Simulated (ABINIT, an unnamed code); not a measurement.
# TlS (I4/mcm): G0W0 with ABINIT, start to end, part 3 of 3

How does a plane-wave GW calculation on TlS (I4/mcm) run from the first input to the gap?

ABINIT 10.8.3; LDA and many-body steps on it, plane waves. Known limits of the many-body steps: not at the basis limit; no spin-orbit coupling; coarse k mesh.

So far. Step 4 (Empty states on the mesh, 2×2×2 mesh, 735 bands): On this mesh the gap is 0.660 eV. The earlier step found 0.472 eV, so this mesh misses an edge. Step 5 (Screening, 2×2×2 mesh, 669 bands, screening to 217.7 eV): Local fields lower ε∞ by 16 %. On a Γ-centred mesh this coarse the value itself is usually too large, while a short band sum pulls it down.

The database entry behind the starting cell is an old determination (1949), so it need not match the best structure at ambient conditions.

### Step 6. Self-energy, 2×2×2 mesh, 669 bands, screening to 217.7 eV

The self-energy is evaluated for the states that the input lists, and the levels follow from it, in one-shot runs by the linearised quasiparticle equation.

This step: G0W0 on LDA, plane waves, norm-conserving pseudopotentials.

run.abi

```
acell 3*1.0 Angstrom
rprim 
  -3.893000000000 3.893000000000 3.400000000000
  3.893000000000 -3.893000000000 3.400000000000
  3.893000000000 3.893000000000 -3.400000000000
ntypat 2
znucl 81 16
natom 8
typat 1 1 1 1 2 2 2 2
xred 
  0.750000000000 0.250000000000 0.500000000000
  0.250000000000 0.750000000000 0.500000000000
  0.250000000000 0.250000000000 -0.000000000000
  0.750000000000 0.750000000000 -0.000000000000
  0.679000000000 0.179000000000 0.858000000000
  0.179000000000 0.321000000000 0.500000000000
  0.321000000000 0.821000000000 0.142000000000
  0.821000000000 0.679000000000 0.500000000000
pp_dirpath "pseudos"
pseudos "Tl.upf, S.upf"
ecut 34
ngkpt 2 2 2
nshiftk 1
shiftk 0 0 0
kptopt 1
chksymbreak 0
istwfk *1
occopt 1
irdwfk 1
optdriver 4
nband 669
gwcalctyp 0
ecutsigx 34
symsigma 1
nkptgw 2
kptgw 
  0.5000000000 0.5000000000 0.5000000000
  0.0000000000 0.0000000000 0.0000000000
bdgw 
  53 56
  51 56
ecuteps 8
irdscr 1
ppmodel 1
indata_prefix "in"
outdata_prefix "out"
tmpdata_prefix "tmp"
```

Launch:

```sh
> OMP_NUM_THREADS=1 mpirun -n 8 abinit run.abi > log
```

Numbers of over 12 decimals in the logs are rounded to 6 here.

Output:

```text
.Version 10.8.3 of ABINIT. v10.8.2 released Aug 2026.

 Symmetries : space group I4/m c m (#140); Bravais tI (body-center tetrag.)
[... echo of the input left out ...]
== DATASET  1 ==================================================================
-   mpi_nproc: 8, omp_nthreads: 1 (-1 if OMP is not activated)

--- !DatasetInfo
iteration_state: {dtset: 1, }
dimensions: {natom: 8, nkpt: 4, mband: 669, nsppol: 1, nspinor: 1, nspden: 1, mpw: 13232, }
cutoff_energies: {ecut:  34.0, pawecutdg:  -1.0, }
electrons: {nelect:   1.08000000E+02, charge:   0.00000000E+00, occopt:   1.00000000E+00, tsmear:   1.00000000E-02, }

 SIGMA: Calculation of the GW corrections

 Based on a program developped by R.W. Godby, V. Olevano, G. Onida, and L. Reining.
 Incorporated in ABINIT by V. Olevano, G.-M. Rignanese, and M. Torrent.
.Using double precision arithmetic ; gwpc =  8

[... cell and pseudopotentials left out ...]
--------------------------------------------------------------------------------

 ==== K-mesh for the wavefunctions ====
 Number of points in the irreducible wedge :     4
[... list of points left out ...]
 Together with 16 symmetry operations and time-reversal symmetry
 yields     8 points in the full Brillouin Zone.

 ==== Q-mesh for screening function ====
 Number of points in the irreducible wedge :     4
[... list of points left out ...]
 Together with 16 symmetry operations and time-reversal symmetry
 yields     8 points in the full Brillouin Zone.

 vcoul_init : cutoff-mode = AUXILIARY_FUNCTION
 q-points for optical limit:   1
     1)      0.000010    0.000020    0.000030
 setmesh: FFT mesh size selected  =    60x   60x   60
          total number of points  =       216000

 Number of electrons calculated from density =  108.0000; Expected =  108.0000
 average of density, n =  0.077646
 r_s =    1.4541
 omega_plasma =   26.8791 [eV]

 === KS Band Gaps ===
  >>>> For spin  1
   Minimum direct gap =   0.6594 [eV], located at k-point      :   0.5000  0.5000  0.5000
   Fundamental gap    =   0.6594 [eV], Top of valence bands at :   0.5000  0.5000  0.5000
                                       Bottom of conduction at :   0.5000  0.5000  0.5000
 SIGMA fundamental parameters:
 PLASMON POLE MODEL  1
 number of plane-waves for SigmaX                13129
 number of plane-waves for SigmaC and W           1521
 number of plane-waves for wavefunctions         13129
 number of bands                                   669
 number of independent spin polarizations            1
 number of spinorial components                      1
 number of k-points in IBZ                           4
 number of q-points in IBZ                           4
 number of symmetry operations                      16
 number of k-points in BZ                            8
 number of q-points in BZ                            8
 number of frequencies for dSigma/dE                 9
 frequency step for dSigma/dE [eV]                0.25
 number of omega for Sigma on real axis              0
 max omega for Sigma on real axis  [eV]           0.00
 zcut for avoiding poles [eV]                     0.10

 EPSILON^-1 parameters (SCR file):
 dimension of the eps^-1 matrix on file           1521
 dimension of the eps^-1 matrix used              1521
 number of plane-waves for wavefunctions         13129
 number of bands                                   669
 number of q-points in IBZ                           4
 number of frequencies                               2
 number of real frequencies                          1
 number of imag frequencies                          1

 matrix elements of self-energy operator (all in [eV])

 Perturbative Calculation

--- !SelfEnergy_ee
iteration_state: {dtset: 1, }
kpoint     : [   0.500,    0.500,    0.500, ]
spin       : 1
KS_gap     :    0.659
QP_gap     :    1.612
Delta_QP_KS:    0.953
data: !SigmaeeData |
     Band     E0 <VxcDFT>   SigX SigC(E0)      Z dSigC/dE  Sig(E)    E-E0       E
       53   4.834 -12.781 -15.663   2.081   0.769  -0.301 -13.396  -0.615   4.219
       54   6.049 -13.799 -15.471   1.110   0.782  -0.278 -14.239  -0.440   5.610
       55   6.709 -10.481  -6.592  -3.262   0.819  -0.221  -9.968   0.513   7.222
       56   7.347 -13.776  -9.917  -3.357   0.788  -0.269 -13.380   0.396   7.742

--- !SelfEnergy_ee
iteration_state: {dtset: 1, }
kpoint     : [   0.000,    0.000,    0.000, ]
spin       : 1
KS_gap     :    1.964
QP_gap     :    2.813
Delta_QP_KS:    0.849
data: !SigmaeeData |
     Band     E0 <VxcDFT>   SigX SigC(E0)      Z dSigC/dE  Sig(E)    E-E0       E
       51   4.588 -12.788 -15.041   1.557   0.776  -0.288 -13.329  -0.541   4.047
       52   4.588 -12.788 -15.041   1.557   0.776  -0.288 -13.329  -0.541   4.047
       53   4.589 -13.313 -15.223   1.310   0.774  -0.292 -13.778  -0.464   4.125
       54   4.904 -13.008 -15.793   2.000   0.770  -0.299 -13.612  -0.604   4.301
       55   6.868 -12.897  -9.493  -3.093   0.789  -0.268 -12.651   0.245   7.114
       56   7.442 -13.576  -9.812  -3.368   0.781  -0.280 -13.267   0.309   7.751

== END DATASET(S) ==============================================================
================================================================================

 -outvars: echo values of variables after computation  --------
           etotal      0.0000000000E+00
            nband         669
             nkpt           4
          spgroup         140
 [... the other variables as echoed above ...]

 Calculation completed.
```

This step gave:

```
G0W0 gap on the points computed              : 1.504 eV
starting gap on the mesh                     : 0.6596 eV
k of the valence top                         : 0.5, 0.5, 0.5
k of the conduction bottom                   : 0, 0, 0
Z at the valence top                         : 0.782
Z at the conduction bottom                   : 0.789
least direct G0W0 gap on the computed points : 1.612 eV
```

The gap on the mesh goes from 0.66 eV to 1.50 eV, a correction of +0.84 eV. The start differs from the 0.47 eV found before because the two sample other k points.

Limits: finite bands, cutoff and mesh; model gap, bands may invert with spin-orbit coupling; no spin-orbit coupling; coarse k mesh. v1 is the top filled band, c1 the lowest empty one. Levels before and after the correction, in eV, zero at the valence-band top of each column:

```csv
,conduction bottom,valence top
Kohn-Sham,0.66,0.00
G0W0,1.50,0.00
```

```csv
,level,energy (eV)
Kohn-Sham,(0.5 0.5 0.5) v2,-1.215
Kohn-Sham,(0.5 0.5 0.5) v1,0.000
Kohn-Sham,(0.5 0.5 0.5) c1,0.660
Kohn-Sham,(0.5 0.5 0.5) c2,1.297
Kohn-Sham,Γ v4-v3,-1.462
Kohn-Sham,Γ v2,-1.460
Kohn-Sham,Γ v1,-1.145
Kohn-Sham,Γ c1,0.819
Kohn-Sham,Γ c2,1.393
G0W0,(0.5 0.5 0.5) v2,-1.391
G0W0,(0.5 0.5 0.5) v1,0.000
G0W0,(0.5 0.5 0.5) c1,1.612
G0W0,(0.5 0.5 0.5) c2,2.132
G0W0,Γ v4-v3,-1.563
G0W0,Γ v2,-1.485
G0W0,Γ v1,-1.309
G0W0,Γ c1,1.504
G0W0,Γ c2,2.141
```

### Step 8. Results

```
LDA gap                              : 0.11 eV, indirect
G0W0 gap on the mesh                 : 1.50 eV
G0W0 gap over the zone (rigid shift) : 0.95 eV
GW settings                          : 2×2×2 mesh, 669 bands, screening to 217.7 eV, Godby-Needs plasmon pole
known limits                         : not at the basis limit; no spin-orbit coupling; coarse k mesh
```

**Reading.** G0W0 moves the gap on the mesh from 0.66 eV to 1.50 eV (+0.84 eV), with Z of 0.78 and 0.79 at the edges. The mesh misses the band edges by 0.55 eV in all; a rigid shift gives 0.95 eV for the zone. Local fields lower the RPA ε∞ on this mesh from 11.42 to 9.55; a Γ-centred mesh this coarse tends to raise both, most where the direct gap is narrow, while a short band sum lowers them. Only 2 of the mesh's irreducible points were corrected, so a valley elsewhere could overtake. Bands and cutoff are finite, so the gap is not at the basis limit. The miss can reach some tenths of an eV and take either sign; the mesh is an error of its own. In the G0W0 run levels were corrected at 2 k points alone, so a gap called «on the mesh» is the least over those, and an edge elsewhere would be missed. A denser mesh or path gives a starting gap of 0.11 eV: the GW mesh misses a band edge, so its gaps are not the fundamental one. The 2×2×2 mesh is coarse for this cell, which bears on the long-range parts of exchange and screening. Where an edge is built on 6p states of lead, bismuth or thallium, scalar-relativistic gaps usually stand too wide, by a few tenths to over one eV. The many-body steps are scalar-relativistic: spin-orbit coupling is not in them.

[Paths, hosts, dates, memory and timing lines, banners, echoed tables and standing remarks are left out of the program output.]

[Logs are printed without paths, hosts, clocks, repeated set-up lines and the standing remarks that a program may print on its own settings, such as how far it seeks lower states.]

[Runs of the session that timed out or met a known fault of the program may be left out.]

[Hosts, paths, dates, database ids (printed as entryN), source tags and the programs' standing remarks are cut or masked in the printed files.]

[G0W0 gaps are taken among the corrected bands and points alone; a level outside them can change the order at an edge.]

[Where the unnamed code stands beside ABINIT at settings called matched, ABINIT's density can come from a denser mesh and the files from another edition; pairs whose starting gaps differed by over 0.03 eV were left out, so agreement reads better than it is.]
